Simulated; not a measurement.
Rows from a G0W0 calculation on SrZrO3 (P4mm) (G0W0 on LDA, plane waves, PAW; PAW set soft_1; 4×4×4 mesh, 97 empty bands, screening to 69 eV, PAW set soft_1 files), in eV. Spin-orbit coupling is left out.

| row | Σx | Σc | Vxc | Z |
| --- | --- | --- | --- | --- |
| A | -12.70 | -4.91 | -19.40 | 0.77 |
| B | -12.59 | -4.90 | -19.26 | 0.77 |
| C | -9.52 | -4.63 | -15.68 | 0.81 |
| D | -10.35 | -4.45 | -16.35 | 0.81 |
| E | -25.34 | 4.65 | -20.48 | 0.75 |
| F | -26.48 | 4.85 | -21.43 | 0.75 |

Q: Which rows are filled states and which are empty ones, and how can one tell?

Filled: E and F. Empty: A, B, C and D. The sign of Σc tells: for a filled state bare exchange, which holds its interaction with itself, lies below Vxc (Σx − Vxc is -4.9 eV or lower here) and screening gives part back as a positive Σc. For an empty state Σx lies above Vxc (+6.0 eV or more) and the Coulomb hole leaves Σc negative.

Measured cost of this study's runs, whether or not they are used above (SrZrO3, 5 atoms), all on 1 × NVIDIA H100 80GB HBM3 (shared by up to 6 runs) with 3 threads of AMD EPYC 7R13 (Zen 3), shared host:

| run | level | k-mesh | cutoff | empty bands | screening cutoff | frequencies | runs | wall time |
| --- | --- | --- | --- | --- | --- | --- | --- | --- |
| SCF and bands | LDA | 6×6×6 | 420 eV | – | – | – | 1 | 9.6 s |
| G0W0 | LDA | 4×4×4 | 420 eV to 930 eV | 97 to 590 | 69 eV to 230 eV | contour deformation; plasmon pole | 6 | 18 to 57 s each |
| SCF and bands | HSE06 | 4×4×4 | 420 eV | – | – | – | 1 | 22 s |
| SCF and bands | LDA, spin-orbit | 6×6×6 | 420 eV | – | – | – | 1 | 15 s |
| G0W0 | HSE06 | 4×4×4 | 420 eV | 274 | 138 eV | contour deformation | 1 | 58 s |
| SCF and optical response | LDA | 6×6×6 | 420 eV | – | – | – | 1 | 27 s |
| dielectric response | LDA | 6×6×6 | 420 eV | – | – | – | 1 | 39 s |
| G0W0 (altered settings) | LDA | 4×4×4 | 1142.9 eV | 78 | 100 eV | contour deformation | 1 | 19 s |
| SCF and bands | PBE0 | 4×4×4 | 420 eV | – | – | – | 1 | 27 s |
| G0W0 | PBE0 | 4×4×4 | 420 eV | 274 | 138 eV | contour deformation | 1 | 70 s |

[Runs of the session that timed out or met a known fault of the program may be left out.]

[Cells called generated may have been cut or substituted from an entry of the Crystallography Open Database or the Materials Project.]

[Hosts, paths, dates, database ids (printed as entryN), source tags and the programs' standing remarks are cut or masked in the printed files.]
